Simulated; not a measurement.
# Al2O3 (Corundum): what the settings do to the optical spectrum

How far do the settings move the optical read-outs of Al2O3 (Corundum)?

Main program and level: unnamed code; DFT, PBE, plane-wave PAW, default files, scalar-relativistic, independent-particle optical response without local fields.

Experimental background.

“Measurement of optical constants of TiN and TiN/Ti/TiN multilayer films for microwave kinetic inductance photon-number-resolving detectors” (2018, arxiv:1802.06737) reports for Al2O3, corundum, by spectrophotometer reflectance and transmittance with transfer-matrix analysis (500 um thick double-side polished bare wafer, 300 K): refractive index (n, approximately wavelength independent over 400-2000 nm, normal …) 1.75 [single wavelength-independent value for 400-2000 nm, dispersion neglected; derived from R …].

### Step 1. The starting structure

It takes space group R-3c (No. 167, trigonal). The conventional cell has a = 4.760 Å, b = 4.760 Å, c = 12.996 Å, α = 90.00°, β = 90.00°, γ = 120.00°. Nearest to Al lie 6 O at 1.85 to 1.97 Å. Nearest to O lie 4 Al at 1.85 to 1.97 Å. Farther neighbours and most contacts between anions are not listed.

Coordinates:

```cif
data_structure
_symmetry_space_group_name_H-M 'P 1'
_symmetry_Int_Tables_number 1
_cell_length_a 5.1302
_cell_length_b 5.1302
_cell_length_c 5.1302
_cell_angle_alpha 55.287
_cell_angle_beta 55.287
_cell_angle_gamma 55.287
_cell_volume 85.02
loop_
_atom_site_label
_atom_site_type_symbol
_atom_site_fract_x
_atom_site_fract_y
_atom_site_fract_z
_atom_site_occupancy
Al1 Al 0.85216 0.85216 0.85216 1
Al2 Al 0.64784 0.64784 0.64784 1
Al3 Al 0.14784 0.14784 0.14784 1
Al4 Al 0.35216 0.35216 0.35216 1
O5 O 0.05668 0.75000 0.44332 1
O6 O 0.75000 0.44332 0.05668 1
O7 O 0.44332 0.05668 0.75000 1
O8 O 0.94332 0.25000 0.55668 1
O9 O 0.25000 0.55668 0.94332 1
O10 O 0.55668 0.94332 0.25000 1
```

### Step 2. Spectrum

With the density converged, the vertical transitions are summed over the zone.

input.yaml

```yaml
crystal:
  lattice:
    - [2.38025, 1.3742379782, 4.3318666667]
    - [-2.38025, 1.3742379782, 4.3318666667]
    - [0.0, -2.7484759565, 4.3318666667]
  atoms:
    - { symbol: Al, position: [0.85216, 0.85216, 0.85216] }
    - { symbol: Al, position: [0.64784, 0.64784, 0.64784] }
    - { symbol: Al, position: [0.14784, 0.14784, 0.14784] }
    - { symbol: Al, position: [0.35216, 0.35216, 0.35216] }
    - { symbol: O, position: [0.05668, 0.75, 0.44332] }
    - { symbol: O, position: [0.75, 0.44332, 0.05668] }
    - { symbol: O, position: [0.44332, 0.05668, 0.75] }
    - { symbol: O, position: [0.94332, 0.25, 0.55668] }
    - { symbol: O, position: [0.25, 0.55668, 0.94332] }
    - { symbol: O, position: [0.55668, 0.94332, 0.25] }
kpoints:
  mp_grid: { grid: [6, 6, 6] }
scf:
  occupations: { method: fixed }
hamiltonian:
  xc: pbe
  pseudopotentials: { kind: paw }
output:
  optics:
    e_range: [0, 14]
    de: 0.05
    sigma: 0.1
    nscf_kmesh: { grid: [6, 6, 6] }
    bands: { spectra_wanted_up_to: 14 }
```

Command:

```
$ dft run input.yaml --threads 4 --pin off --max-ram 8192MiB --backend cpu --events-out ev --progress --plain --runs-dir out
```

Numbers of over 12 decimals in the logs are rounded to 6 here.

The program printed:

```text
[...]
Crystal: 10 atoms, lattice volume = 85.018 Å³
Basis set: ecut = 420 eV, 1653 PW (Γ)
Bands: 34, of which v1, the nominal top of the filled ones, is band 24 counted from 1 (23 counted from 0)
[...]
Space group: R-3c (ITA 167), of the structure as read, at distance tolerance 4.4e-5 Å
k-points: 32 of 216
[...]
preconditioner: auto → Resta (q_TF=auto, 2.480 Å⁻¹)  ε∞=3.5  [insulator: Δε(μ)=6.209 eV  Ē_g=17.619 eV  n_scr=20 (ndim 8)  ℏωp=27.9 eV  f_vac=0.000  ε∞_Penn≈3.5]
[...]
SCF 1 converged in 8 iterations: F = -5569.550902 eV  dr2 = 5.77e-13
[...]
SCF converged after 8 iterations
Free energy (F): -5569.550902 eV
[...]
Fermi energy:    7.750942 eV
[...]
(head of the table of spectra)
# eps_inf(xx yy zz) = 3.325114 3.325114 3.283866
# eps_inf_bands = all
# eps_inf_summed_bands(xx yy zz) = 3.191885 3.191885 3.151822
# eps_inf_completed(xx yy zz) = 3.325114 3.325114 3.283866
# k_sum = mesh_cells
# eps2_relative_error = 0.0012
# eps_inf_relative_error = 0.0048
# f_sum_n_eff(xx yy zz) = 27.539547 27.539547 27.446224 of n_electrons = 48.000000
# f_sum_n_eff_momentum_only(xx yy zz) = 28.612744 28.612744 28.552303
# n_bands = 55
# n_bands_set_by = photon_energy
# valid_up_to_ev = 23.625183
# evaluated_top_ev = 45.100000
# all_electron_strengths = true
# band_completion = completed
# lanczos_steps = 7
# wanted_up_to_ev = 14.000000
# change_inside_cells = 0.0003 (estimated)
```

Elapsed: 23 s, on 4 threads of Arm Neoverse V1, shared host; peak memory 1.1 GiB.

Numbers from this step:

| Quantity | Value |
| --- | --- |
| electronic dielectric constant ε∞, mean over x, y and z (by symmetry where fewer were run) | 3.311 |
| absorption onset, first axis (α over 10⁴ cm⁻¹, or the direct gap if that lies higher) | 6.238 eV |
| main peak of Im epsilon, first axis | 11.24 eV |
| least direct gap on the mesh | 6.217 eV |
| bands summed | 55 |
| spectra valid up to | 23.63 eV |
| program's estimate of the k-sum error in Im epsilon | 0.12 % |
| electrons in the f-sum | 27.54 |

The Im ε by photon energy; read off at these points:

```
photon energy (eV)  E ∥ x or y   E ∥ z
              6.00      1.1e-5  1.1e-4
              6.50       0.380   0.391
              7.00       0.594   0.618
              7.50       0.749   0.772
              8.00       0.931   0.907
              8.50        1.09    1.05
              9.00        1.29    1.22
              9.50        1.69    1.53
             10.00        2.89    3.12
             10.50        4.09    3.95
             11.00        5.25    4.84
             11.20        6.17    5.19
             11.25        6.20    5.13
             11.50        5.95    4.89
             12.00        5.00    3.87
             12.30        5.54    3.45
             12.50        5.30    3.71
             13.00        4.33    4.10
             13.50        3.64    4.35
             13.80        3.77    4.49
             14.00        3.70    4.31
```

### Step 3. Functional LDA

The cell stays as it is, so only the potential changes with the functional.

This step: DFT, LDA, plane-wave PAW, default files, scalar-relativistic, independent-particle optical response without local fields.

Changes to input.yaml since step 2:

```diff
@@ -21,3 +21,3 @@
 hamiltonian:
-  xc: pbe
+  xc: lda
   pseudopotentials: { kind: paw }
```

The program printed:

```text
[...]
Crystal: 10 atoms, lattice volume = 85.018 Å³
Basis set: ecut = 420 eV, 1653 PW (Γ)
Bands: 34, of which v1, the nominal top of the filled ones, is band 24 counted from 1 (23 counted from 0)
[...]
k-points: 32 of 216
[...]
SCF 1 converged in 8 iterations: F = -5399.825076 eV  dr2 = 2.71e-12
[...]
SCF converged after 8 iterations
Free energy (F): -5399.825076 eV
[...]
Fermi energy:    7.394921 eV
[...]
(head of the table of spectra)
# eps_inf(xx yy zz) = 3.394662 3.394662 3.350847
# eps_inf_bands = all
# eps_inf_summed_bands(xx yy zz) = 3.260777 3.260777 3.218317
# eps_inf_completed(xx yy zz) = 3.394662 3.394662 3.350847
# k_sum = mesh_cells
# eps2_relative_error = 0.0013
# eps_inf_relative_error = 0.0049
# f_sum_n_eff(xx yy zz) = 27.534484 27.534484 27.449826 of n_electrons = 48.000000
# f_sum_n_eff_momentum_only(xx yy zz) = 28.803880 28.803880 28.751882
# n_bands = 55
# n_bands_set_by = photon_energy
# valid_up_to_ev = 23.278691
# evaluated_top_ev = 44.450000
# all_electron_strengths = true
# band_completion = completed
# lanczos_steps = 7
# wanted_up_to_ev = 14.000000
# change_inside_cells = 0.0003 (estimated)
```

It took 23 s on 4 threads; peak memory 1.1 GiB.

Read-outs, printed or worked out from the files:

```
electronic dielectric constant ε∞, mean over x, y and z (by symmetry where fewer were run) : 3.380
absorption onset, first axis (α over 10⁴ cm⁻¹, or the direct gap if that lies higher)      : 6.176 eV
main peak of Im epsilon, first axis                                                        : 11.10 eV
least direct gap on the mesh                                                               : 6.160 eV
spectra valid up to                                                                        : 23.28 eV
program's estimate of the k-sum error in Im epsilon                                        : 0.13 %
electrons in the f-sum                                                                     : 27.53
```

The runs together, line E ∥ x or y. Table of Im ε, E ∥ x or y by photon energy; read off at these points:

```
photon energy (eV)  base run  functional LDA
              6.00    1.1e-5          2.6e-4
              6.50     0.380           0.429
              7.00     0.594           0.635
              7.50     0.749           0.796
              8.00     0.931           0.978
              8.50      1.09            1.16
              9.00      1.29            1.40
              9.50      1.69            2.46
             10.00      2.89            2.89
             10.50      4.09            4.84
             11.00      5.25            6.37
             11.10      5.78            6.45
             11.25      6.20            6.33
             11.50      5.95            5.32
             12.00      5.00            5.43
             12.30      5.54            5.52
             12.50      5.30            4.89
             13.00      4.33            3.88
             13.50      3.64            3.87
             14.00      3.70            4.08
```

ε∞ goes from 3.31 to 3.38, the least direct gap goes from 6.22 to 6.16 eV, the onset goes from 6.24 to 6.18 eV and the main peak goes from 11.2 to 11.1 eV, at about the same cost.

### Step 4. Functional r2SCAN

r2SCAN is a meta-GGA; through the kinetic-energy density it tends to open gaps somewhat over a GGA.

This step: DFT, r2SCAN, plane-wave PAW, default files, scalar-relativistic, independent-particle optical response without local fields.

Changes to input.yaml since step 3:

```diff
@@ -21,3 +21,3 @@
 hamiltonian:
-  xc: lda
+  xc: r2scan
   pseudopotentials: { kind: paw }
```

The program printed:

```text
[...]
Crystal: 10 atoms, lattice volume = 85.018 Å³
Basis set: ecut = 500 eV, 2169 PW (Γ), exchange–correlation on 160×160×160 points (64 copies of the dense FFT grid, shifted against one another)
Bands: 34, of which v1, the nominal top of the filled ones, is band 24 counted from 1 (23 counted from 0)
[...]
k-points: 32 of 216
[...]
SCF 1 converged in 10 iterations: F = -5590.625920 eV  dr2 = 4.60e-13
[...]
SCF converged after 10 iterations
Free energy (F): -5590.625920 eV
[...]
Fermi energy:    7.349015 eV
[...]
(head of the table of spectra)
# eps_inf(xx yy zz) = 3.057707 3.057707 3.019796
# eps_inf_bands = all
# eps_inf_summed_bands(xx yy zz) = 2.927158 2.927158 2.890482
# eps_inf_completed(xx yy zz) = 3.057707 3.057707 3.019796
# k_sum = mesh_cells
# eps2_relative_error = 0.0013
# eps_inf_relative_error = 0.0055
# f_sum_n_eff(xx yy zz) = 28.684480 28.684480 28.593476 of n_electrons = 48.000000
# f_sum_n_eff_momentum_only(xx yy zz) = 27.262993 27.262993 27.203844
# n_bands = 55
# n_bands_set_by = photon_energy
# valid_up_to_ev = 25.070586
# evaluated_top_ev = 47.550000
# all_electron_strengths = true
# band_completion = completed
# lanczos_steps = 7
# wanted_up_to_ev = 14.000000
# change_inside_cells = 0.0003 (estimated)
```

Elapsed: 43 s, on 4 threads; peak memory 1.4 GiB; 2.8 min of CPU time.

Numbers from this step:

- electronic dielectric constant ε∞, mean over x, y and z (by symmetry where fewer were run): 3.045
- absorption onset, first axis (α over 10⁴ cm⁻¹, or the direct gap if that lies higher): 7.149 eV
- main peak of Im epsilon, first axis: 12.35 eV
- least direct gap on the mesh: 7.114 eV
- spectra valid up to: 25.07 eV
- electrons in the f-sum: 28.68

The Im ε, E ∥ x or y has structure finer than the step of the table below, so its rows give means over 0.5 eV, whole bins alone (the curve runs from 0 to 14 eV). Peaks (eV: height): base run 11.25: 6.20, 12.30: 5.54; functional r2SCAN 12.35: 5.70, 13.40: 5.13.

The runs together, line E ∥ x or y. The Im ε, E ∥ x or y by photon energy; means over each step:

```
photon energy (eV)  base run  functional r2SCAN
               5.5         0                  0
               6.0   0.00790                  0
               6.5     0.348                  0
               7.0     0.593             0.0293
               7.5     0.755              0.364
               8.0     0.930              0.551
               8.5      1.09              0.696
               9.0      1.30              0.852
               9.5      1.85               1.00
              10.0      2.87               1.19
              10.5      3.92               1.69
              11.0      5.40               2.61
              11.5      5.77               3.57
              12.0      4.98               4.82
              12.5      5.20               5.32
              13.0      4.27               4.57
              13.5      3.67               4.84
```

ε∞ goes from 3.31 to 3.05, the least direct gap goes from 6.22 to 7.11 eV, the onset goes from 6.24 to 7.15 eV and the main peak goes from 11.2 to 12.4 eV, at 1.9 times the base run's time.

### Step 5. Static response with local fields, r2SCAN

Perturbation theory gives the static response with local fields and the functional's kernel, and it needs no empty bands.

This step: DFT, r2SCAN, plane-wave PAW, default files, scalar-relativistic, static field response by perturbation theory with local fields.

Changes to input.yaml since step 4:

```diff
@@ -23,8 +23,2 @@
   pseudopotentials: { kind: paw }
-output:
-  optics:
-    e_range: [0, 14]
-    de: 0.05
-    sigma: 0.1
-    nscf_kmesh: { grid: [6, 6, 6] }
-    bands: { spectra_wanted_up_to: 14 }
+dielectric: {}
```

The program printed:

```text
[...]
Crystal: 10 atoms, lattice volume = 85.018 Å³
Basis set: ecut = 500 eV, 2169 PW (Γ), exchange–correlation on 160×160×160 points (64 copies of the dense FFT grid, shifted against one another)
Bands: 34, of which v1, the nominal top of the filled ones, is band 24 counted from 1 (23 counted from 0)
[...]
k-points: 68 of 216 (irreducible under 2 space group operations, time reversal used)
[...]
SCF 1 converged in 9 iterations: F = -5590.625920 eV  dr2 = 3.58e-11
[...]
DFPT response loops at Γ: preconditioner auto → none (the input reference at scf.mixing.eps_inf says where Resta's filter doesn't serve); β = 0.50; Broyden in place of MSR1
SCF converged after 9 iterations
Free energy (F): -5590.625920 eV
[...]
Fermi energy:    7.349018 eV
[...]
ε∞ (high-frequency dielectric tensor):
[...]
```

Run time: 72 s. Hardware: 4 threads; peak memory 1.8 GiB.

Read-outs, printed or worked out from the files:

* electronic dielectric constant ε∞, mean over x, y and z (by symmetry where fewer were run): 3.059

ε∞ with local fields:

```
3.07 0.00 0.00
0.00 3.07 0.00
0.00 0.00 3.04
```

Diagonal elements. Born, by row:

```
atom  Z*xx (e)  Z*yy (e)  Z*zz (e)
 Al1      2.98      2.98      2.95
 Al2      2.98      2.98      2.95
 Al3      2.98      2.98      2.95
 Al4      2.98      2.98      2.95
  O5    -1.938    -2.036    -1.967
  O6    -1.938    -2.036    -1.967
  O7    -2.085    -1.889    -1.967
  O8    -1.938    -2.036    -1.967
  O9    -1.938    -2.036    -1.967
 O10    -2.085    -1.889    -1.967
```

The principal values of the ε∞ with local fields are 3.04, 3.07 and 3.07.

### Step 6. Runs side by side

Missteps, static runs and runs along another axis are left out of this table.

Times are for 4 threads of Arm Neoverse V1, shared host. Results by setting:

```
no.                run  electronic dielectric constant ε∞, mean over x, y and z (by symmetry where fewer were run)  absorption onset, first axis (α over 10⁴ cm⁻¹, or the direct gap if that lies higher) (eV)  least direct gap on the mesh (eV)  main peak of Im epsilon, first axis (eV)  time  memory (GiB)
  1           spectrum                                                                                       3.311                                                                                       6.238                              6.217                                     11.24  23 s           1.1
  2     functional LDA                                                                                       3.380                                                                                       6.176                              6.160                                     11.10  23 s           1.1
  3  functional r2SCAN                                                                                       3.045                                                                                       7.149                              7.114                                     12.35  43 s           1.4
```

### Step 7. What came out

| Item | Value |
| --- | --- |
| electronic dielectric constant ε∞, mean over x, y and z (by symmetry where fewer were run) (independent particles) | 3.31 |
| absorption onset, first axis (α over 10⁴ cm⁻¹, or the direct gap if that lies higher) | 6.24 eV |
| main peak of Im epsilon, first axis | 11.2 eV |
| electronic dielectric constant ε∞, mean over x, y and z (by symmetry where fewer were run) (static response with local fields, r2SCAN) | 3.06 |

**Reading.** ε∞ moves most in “functional r2SCAN” (-8 %) and “functional LDA” (+2 %). The absorption coefficient passes 10⁴ cm⁻¹ at 6.24 eV, in the ultraviolet, so the visible is passed. Across the runs of step 6 the electronic dielectric constant ε∞, mean over x, y and z (by symmetry where fewer were run) runs from 3.05 (functional r2SCAN) to 3.38 (functional LDA), while the wall time spans a factor of 1.9. In the base spectrum excitons and phonon-assisted transitions are missing, and so are local fields; PBE gaps are as a rule too small, which pulls the onset down and ε∞ up. In the base run ε includes the program's bounded estimate of what the bands above those summed add.

Calculation against experiment:

| quantity | measured | PBE, no local fields | LDA, no local fields | r2SCAN, no local fields |
| --- | --- | --- | --- | --- |
| refractive index (at 2000 nm) | 1.75 | 1.83 (+4.3 %) | 1.84 (+5.4 %) | 1.75 (-0.0 %) |

Measured values from arxiv:1802.06737 (2018).

**Verdict.** The refractive index is off by +4.3 % at PBE, no local fields: good agreement. Of the levels listed, nearest comes r2SCAN, no local fields (-0.0 %). No cell relaxation is part of this session.

[Logs are printed without paths, hosts, clocks, repeated set-up lines and the standing remarks that a program may print on its own settings, such as how far it seeks lower states.]

[Hosts, paths, dates, database ids (printed as entryN), source tags and the programs' standing remarks are cut or masked in the printed files.]
